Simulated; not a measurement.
# H_i (6-fold void) (−1) in a 64-atom cell of AlH3 (Fd-3m), part 2 of 2

One charge state (−1) of a self-interstitial in AlH3 (Fd-3m), run in a cell of 64 host atoms with 1 H put in.

Plane-wave PAW DFT, PBEsol; relaxation and single points of a defect supercell at fixed charge in a uniform background.

So far: Set-up; Relaxing the atoms, PBEsol.

**3. Levels and charges at this geometry**

Level of this step: plane-wave PAW DFT, PBEsol; single point of a charged defect supercell on the structure relaxed with PBEsol.

Defect states can disperse in a cell of this size, so the energy is taken again at a 2×2×2 shifted mesh, on the relaxed structure. This run also reports how far each state near the gap is spread.

The sampling is now a 2×2×2 shifted mesh.

qm1.point/input.yaml reads:

```yaml
crystal:
  checkpoint: "../qm1.relax.run"
  host: checkpoint
total_charge: -1
basis:
  ecutwfc: 420
  xc_grid: 2
hamiltonian:
  xc: pbesol
kpoints:
  mp_grid: { grid: [2, 2, 2], shift: [0.5, 0.5, 0.5] }
scf:
  occupations: { method: fermi_dirac, width: 0.01 }
  max_iter: 60
output:
  forces: true
  eigenvalues: true
  charged_corrections:
    epsilon: 3.61
    static_epsilon: 7.73
    defect_position: [0.93009, 0.93009, 0.93009]
  eigenstates: { localisation: true }
  populations: true
  band_densities: [{ bands: [v1, v1] }, { bands: [c1, c1] }]
  write_density: true
  write_potential: true
  volumetric_format: npy
checkpoint:
  read: "../qm1.relax.run"
  write: "../qm1.point.run"
  compress: false
  write_wavefunctions: false
  write_every: 100000
```

The run is started by

```console
$ dft run input.yaml --threads 4 --pin off --max-ram 7536MiB --backend cpu --events-out ev --progress --plain --runs-dir out
```

Numbers of over 12 decimals in the logs are rounded to 6 here.

The log of the run:

```text
[...]
crystal.checkpoint: the structure is that of <dir>, a `relax` run, at its step 11: its result, under pbesol at a charge of -1 e; 65 atoms read, 0 with a starting moment; crystal.structure_sha256 for this input is
[...]
Crystal: 65 atoms, lattice volume = 734.122 Å³
Basis set: ecut = 420 eV, 14363 PW (Γ), exchange–correlation on 128×128×128 points (8 copies of the dense FFT grid, shifted against one another)
Bands: 114, of which v1, the nominal top of the filled ones, is band 49 counted from 1 (48 counted from 0)
Symmetry: 1 space group operations
[...]
k-points: 4 of 8 (time reversal used)
[...]
SCF iter   5: F=-9155.796495 eV  HF=-9155.796495 eV  |F-HF|=1.40e-7  |Δ(HF+E_count)|=   6.95e-7  Δρ=2.26e-6  dr2=9.63e-8  ethr=1.02e-10  ⟨swp⟩=18.2  Hψ=3717  notcnv=0
SCF 1 converged in 5 iterations: F = -9155.796495 eV  dr2 = 9.63e-8
[...]
WARN: The input density's exchange-correlation potential varies sharply where the density is thin. Do not read a vacuum level from v_tot or v_xc, or from such a field of the output density. [...]
SCF converged after 5 iterations
Free energy (F): -9155.796495 eV
[...]
Internal energy: -9155.796495 eV  (E = F + TS)
E sigma→0 (E₀):  -9155.796495 eV
Fermi energy:    1.757449 eV
[...]
--- Forces (eV/Å), atoms counted from 1 ---
  atom   1  Al    -0.02602558     0.00660120    -0.00506831
  atom   2  Al    -0.02499855    -0.00505985     0.00915382
  [... 1 atom left out ...]
  atom   4  Al     0.04709988    -0.00636618    -0.00959635
  [... 3 atoms left out ...]
  atom   8  Al    -0.01638316     0.04507718    -0.01996464
  [... 3 atoms left out ...]
  atom  12  Al    -0.01359648    -0.01767430     0.04427245
  [... 8 atoms left out ...]
  atom  21  H      0.03342512     0.04284238    -0.01808857
  [... 8 atoms left out ...]
  atom  30  H      0.03245217    -0.01861793     0.04482748
  [... 8 atoms left out ...]
  atom  39  H     -0.01882450     0.03938648     0.03902669
  [... 4 atoms left out ...]
  atom  44  H      0.00045824    -0.00936236     0.01250916
  [... 7 atoms left out ...]
  atom  52  H     -0.00409425     0.01201160    -0.00846236
  [... 7 atoms left out ...]
  atom  60  H      0.00629795    -0.00049091    -0.00165368
  [... 4 atoms left out ...]
  atom  65  H     -0.01508354    -0.01089531    -0.01069985
  max |Σ_I F_I| component: 9.83e-6 eV/Å
--- Charged-cell corrections in eV (Makov–Payne, q = -1.000 e, ε = 3.610 of the electrons, 7.730 with the ions) ---
[...]
E_corr1          = +0.627283  (monopole, q²α_M/2εL)
  F Makov-Payne    = n/a  (the rows are of the electrons' constant alone; dft place-levels tells what screens the charge)
[...]
--- Band table (eV) ---
[...]
[... further k-points left out ...]
--- Löwdin populations: 65 sites ---
  site symbol       q [e]
     0     Al      2.3492
     1     Al      2.3492
  [... 1 atom left out ...]
     3     Al      2.3466
  [... 3 atoms left out ...]
     7     Al      2.3464
  [... 3 atoms left out ...]
    11     Al      2.3464
  [... 8 atoms left out ...]
    20      H      1.2039
  [... 8 atoms left out ...]
    29      H      1.2039
  [... 8 atoms left out ...]
    38      H      1.2037
  [... 4 atoms left out ...]
    43      H      1.2176
  [... 7 atoms left out ...]
    51      H      1.2176
  [... 7 atoms left out ...]
    59      H      1.2175
  [... 4 atoms left out ...]
    64      H      1.2198
  spilling = 0.013964 (of n_electrons = 98.000000)
--- Band densities, each state counted as filled ---
  window                                       electrons  max residual (eV)  cut levels
  bands: [v1, v1]                               2.000000             1.2e-9           0
  bands: [c1, c1]                               2.000000             2.4e-4           0
```

Run time: 20 s. Hardware: 4 threads of Arm Neoverse V1, shared host; peak memory 1.7 GiB.

The column dr2 measures how far the density is from self-consistency, as an energy; F and HF (Harris–Foulkes) agree once it is small.

Under PBEsol at a 2×2×2 shifted mesh the largest force component on this structure is 0.05 eV/Å.

States next to the filling edge at the first k-point, on the run's own zero (eigenstates.tsv). The participation number counts the atoms that a state is spread over, of 65; bands count from 0.

| spin | band | energy (eV) | occupation | participation | largest share on | share |
| --- | --- | --- | --- | --- | --- | --- |
| both | 43 | -1.182 | 2.00 | 41.6 | H63 | 0.05 |
| both | 44 | -0.994 | 2.00 | 38.6 | H40 | 0.06 |
| both | 45 | -0.994 | 2.00 | 38.5 | H32 | 0.06 |
| both | 46 | -0.413 | 2.00 | 33.3 | H28 | 0.07 |
| both | 47 | -0.411 | 2.00 | 33.3 | H36 | 0.07 |
| both | 48 | 0.315 | 2.00 | 8.6 | H65 | 0.24 |
| both | 49 | 3.242 | 0.00 | 47.9 | Al15 | 0.06 |
| both | 50 | 3.244 | 0.00 | 48.3 | Al14 | 0.05 |
| both | 51 | 3.323 | 0.00 | 48.7 | Al16 | 0.05 |
| both | 52 | 3.596 | 0.00 | 47.5 | Al8 | 0.05 |
| both | 53 | 3.597 | 0.00 | 38.2 | Al4 | 0.06 |

Under PBEsol at the first k-point of a 2×2×2 shifted mesh, the highest filled state is spread over 9 of 65 atoms, and the lowest empty one, 2.93 eV above it, is spread over 48 of 65 atoms.

Valence electrons by atom (Löwdin), nearest atoms first, with the excess over far atoms of the same element, which can also hold differences between inequivalent host sites (the log counts sites from 0):

| atom | distance from the centre (Å) | electrons | excess |
| --- | --- | --- | --- |
| H65 | 1.21 | 1.220 | 0.013 |
| H39 | 2.18 | 1.204 | -0.003 |
| H21 | 2.18 | 1.204 | -0.003 |
| H30 | 2.18 | 1.204 | -0.003 |
| Al12 | 2.67 | 2.346 | 0.002 |
| Al8 | 2.67 | 2.346 | 0.002 |
| Al4 | 2.67 | 2.347 | 0.002 |
| H52 | 2.84 | 1.218 | 0.011 |

Smooth density of the highest filled band in the ac plane at fractional y = 0.930, through the centre, with atoms of H within 0.45 Å of it.

Ten steps, logarithmic in the rise over the least value, from '0' (0.00 Å⁻³) to '9' (0.16 Å⁻³), each cell a mean:
```
1000001100233210110244432
2000000001233310102466653
2100000001334310113578764
2000000001344312431578864
1000000001233214664367763
0000000001121025787435542
1110000000000036899742211
2110000000000035799753111
1100000000000024677653111
0000000000000012345431000
1000000000000001121112221
2210000000000000000134333
3221000000000000000234433
2210000000000000001233332
1000000000000000000122211
0110011100000000000001000
1211112210000000000000001
2211013310000000000000001
1110012210000000000000001
0000000110000000000000000
0000000100001000000000000
0000001110011000010000000
0000012210122100111000000
0000011210233200121012221
```
Columns run along a (9.0 Å), rows up along c (9.0 Å). Atoms in or near the plane, at fractional coordinates: H at (0.26, 0.26), H at (0.71, 0.71).

Smooth density of the lowest empty band in the ac plane at fractional y = 0.930, through the centre, with atoms of H within 0.45 Å of it.

Values in units of 1e-2 Å⁻³, 13 rows by 16 columns, each cell a mean:
```
0.0 0.0 0.0 0.1 0.2 0.3 0.2 0.2 0.4 0.9 1.3 1.7 1.0 0.3 0.1 0.1
0.1 0.0 0.0 0.1 0.2 0.3 0.3 0.2 0.7 1.2 1.2 1.7 1.1 0.4 0.2 0.2
0.2 0.1 0.0 0.1 0.2 0.3 0.2 0.2 0.4 0.8 1.0 0.9 0.3 0.3 0.5 0.4
0.3 0.1 0.1 0.0 0.1 0.1 0.1 0.1 0.1 0.2 0.4 0.4 0.4 0.9 1.3 1.1
0.2 0.1 0.1 0.1 0.0 0.1 0.1 0.1 0.1 0.1 0.2 0.4 0.9 1.1 1.1 1.0
0.2 0.1 0.1 0.1 0.1 0.1 0.1 0.0 0.1 0.1 0.1 0.2 0.6 1.2 1.2 0.7
0.1 0.1 0.3 0.4 0.2 0.1 0.1 0.0 0.0 0.0 0.0 0.0 0.2 0.4 0.4 0.2
0.2 0.3 0.5 0.7 0.3 0.1 0.1 0.1 0.1 0.0 0.0 0.1 0.2 0.2 0.2 0.1
0.3 0.6 0.7 0.8 0.3 0.1 0.2 0.2 0.1 0.1 0.0 0.1 0.2 0.3 0.2 0.1
0.2 0.5 0.6 0.7 0.7 0.5 0.8 0.8 0.3 0.1 0.0 0.0 0.1 0.2 0.1 0.1
0.0 0.1 0.1 0.2 0.4 0.7 1.0 1.1 0.4 0.1 0.1 0.0 0.0 0.0 0.0 0.0
0.0 0.0 0.0 0.1 0.2 0.3 0.3 0.3 0.1 0.1 0.1 0.1 0.0 0.0 0.0 0.0
0.0 0.0 0.0 0.0 0.1 0.2 0.2 0.1 0.1 0.2 0.2 0.3 0.3 0.1 0.1 0.0
```
Columns run along a (9.0 Å), rows up along c (9.0 Å). Atoms in or near the plane, at fractional coordinates: H at (0.26, 0.26), H at (0.71, 0.71).

Valence density in the ac plane at fractional y = 0.930, through the centre, with atoms of H within 0.45 Å of it. It is the smooth field of the valence electrons, not physical close to the nuclei.

Values in e/Å³, 13 rows by 16 columns, each cell a mean:
```
0.0 0.0 0.0 0.0 0.1 0.1 0.1 0.1 0.1 0.2 0.3 0.3 0.2 0.1 0.0 0.0
0.0 0.0 0.0 0.0 0.0 0.0 0.1 0.2 0.3 0.2 0.1 0.2 0.2 0.2 0.1 0.0
0.1 0.0 0.0 0.0 0.0 0.0 0.1 0.2 0.3 0.2 0.2 0.3 0.2 0.2 0.2 0.1
0.3 0.1 0.0 0.0 0.0 0.0 0.0 0.1 0.1 0.1 0.3 0.8 0.5 0.2 0.2 0.3
0.2 0.1 0.0 0.0 0.0 0.0 0.0 0.0 0.0 0.0 0.1 0.3 0.3 0.2 0.1 0.3
0.1 0.1 0.1 0.2 0.1 0.0 0.0 0.0 0.0 0.0 0.0 0.1 0.2 0.3 0.2 0.1
0.1 0.2 0.3 0.3 0.1 0.0 0.0 0.0 0.0 0.0 0.0 0.0 0.2 0.3 0.2 0.1
0.2 0.1 0.2 0.2 0.1 0.0 0.0 0.0 0.0 0.0 0.0 0.0 0.1 0.1 0.1 0.1
0.3 0.2 0.2 0.3 0.3 0.1 0.0 0.0 0.0 0.0 0.0 0.0 0.0 0.0 0.1 0.1
0.2 0.2 0.2 0.6 1.1 0.3 0.1 0.1 0.1 0.1 0.0 0.0 0.0 0.0 0.0 0.1
0.0 0.0 0.1 0.2 0.4 0.2 0.2 0.3 0.3 0.1 0.0 0.0 0.0 0.0 0.0 0.0
0.0 0.0 0.0 0.1 0.2 0.2 0.1 0.2 0.2 0.1 0.1 0.1 0.0 0.0 0.0 0.0
0.0 0.0 0.0 0.1 0.2 0.3 0.2 0.2 0.1 0.1 0.2 0.3 0.1 0.0 0.0 0.0
```
Columns run along a (9.0 Å), rows up along c (9.0 Å). Atoms in or near the plane, at fractional coordinates: H at (0.26, 0.26), H at (0.71, 0.71).

From the caveats of place-levels on the PBEsol run of this state at a 2×2×2 shifted mesh, each cut to its opening words:

- charge −1: it parts from the run at its places by a charge that spreads by about 1.6 Å along one vector (1.6 Å or more is wide), by its potential at epsilon 3.61, taken [...]
- charge −1: its alignment with the host at atomic sites is doubtful: the cell is too small to show whether the defect's potential has decayed: take a larger one

**4. Outcome**

```
charge                                                                 : −1
total moment                                                           : none, the run has no spin polarisation
energy gained in the first finished relaxation of this state as set up : 1.54 eV, from the start as set up
largest displacement from the places given at the start                : 1.21 Å
neighbours of H65                                                      : Al 1.87, Al 1.87, Al 1.89, H 2.10, H 2.10, H 2.11 Å
highest filled state at the first k-point                              : spread over 9 of 65 atoms
lowest empty state at the first k-point                                : 2.93 eV above it, spread over 48 of 65 atoms
```

At charge −1 the cell relaxes by 1.54 eV from its start (a figure that depends in part on that start) in its first finished relaxation; after the last one (PBEsol) atoms stand up to 1.21 Å from the places given at the start; at the first k-point the highest filled state is spread over 9 of 65 atoms and the lowest empty one lies 2.93 eV above it. place-levels (PBEsol) holds charge −1 at 0 μB, and puts (0/−1) at 1.29 eV (no change of the lowest state) above the valence top, with a gap of 2.94 eV. The energy fell by 1.541 eV from the randomly displaced start; against the sites as typed, H65 ends farthest off, by 1.21 Å, once the mean shift is taken out. H65 ends 1.21 Å from where it was put, so the defect's name tells the start alone. Against a neutral run at the same places, place-levels reads the difference in charge as wide (1.57 Å where it is widest against the cell, wide from 1.56 Å); the carrier so read can be that of either run. Limits: PBEsol makes the gap too small and tends to spread out bound carriers.

[Logs are printed without paths, hosts, clocks, repeated set-up lines and the standing remarks that a program may print on its own settings, such as how far it seeks lower states.]

[Hosts, paths, dates, database ids (printed as entryN), source tags and the programs' standing remarks are cut or masked in the printed files.]

[A defect's name tells the site on which it was built; relaxed atoms can leave that site.]

[For some hosts the program warned that the k-mesh of the response run may be too coarse for force constants and the static dielectric constant; such warnings are not shown here.]
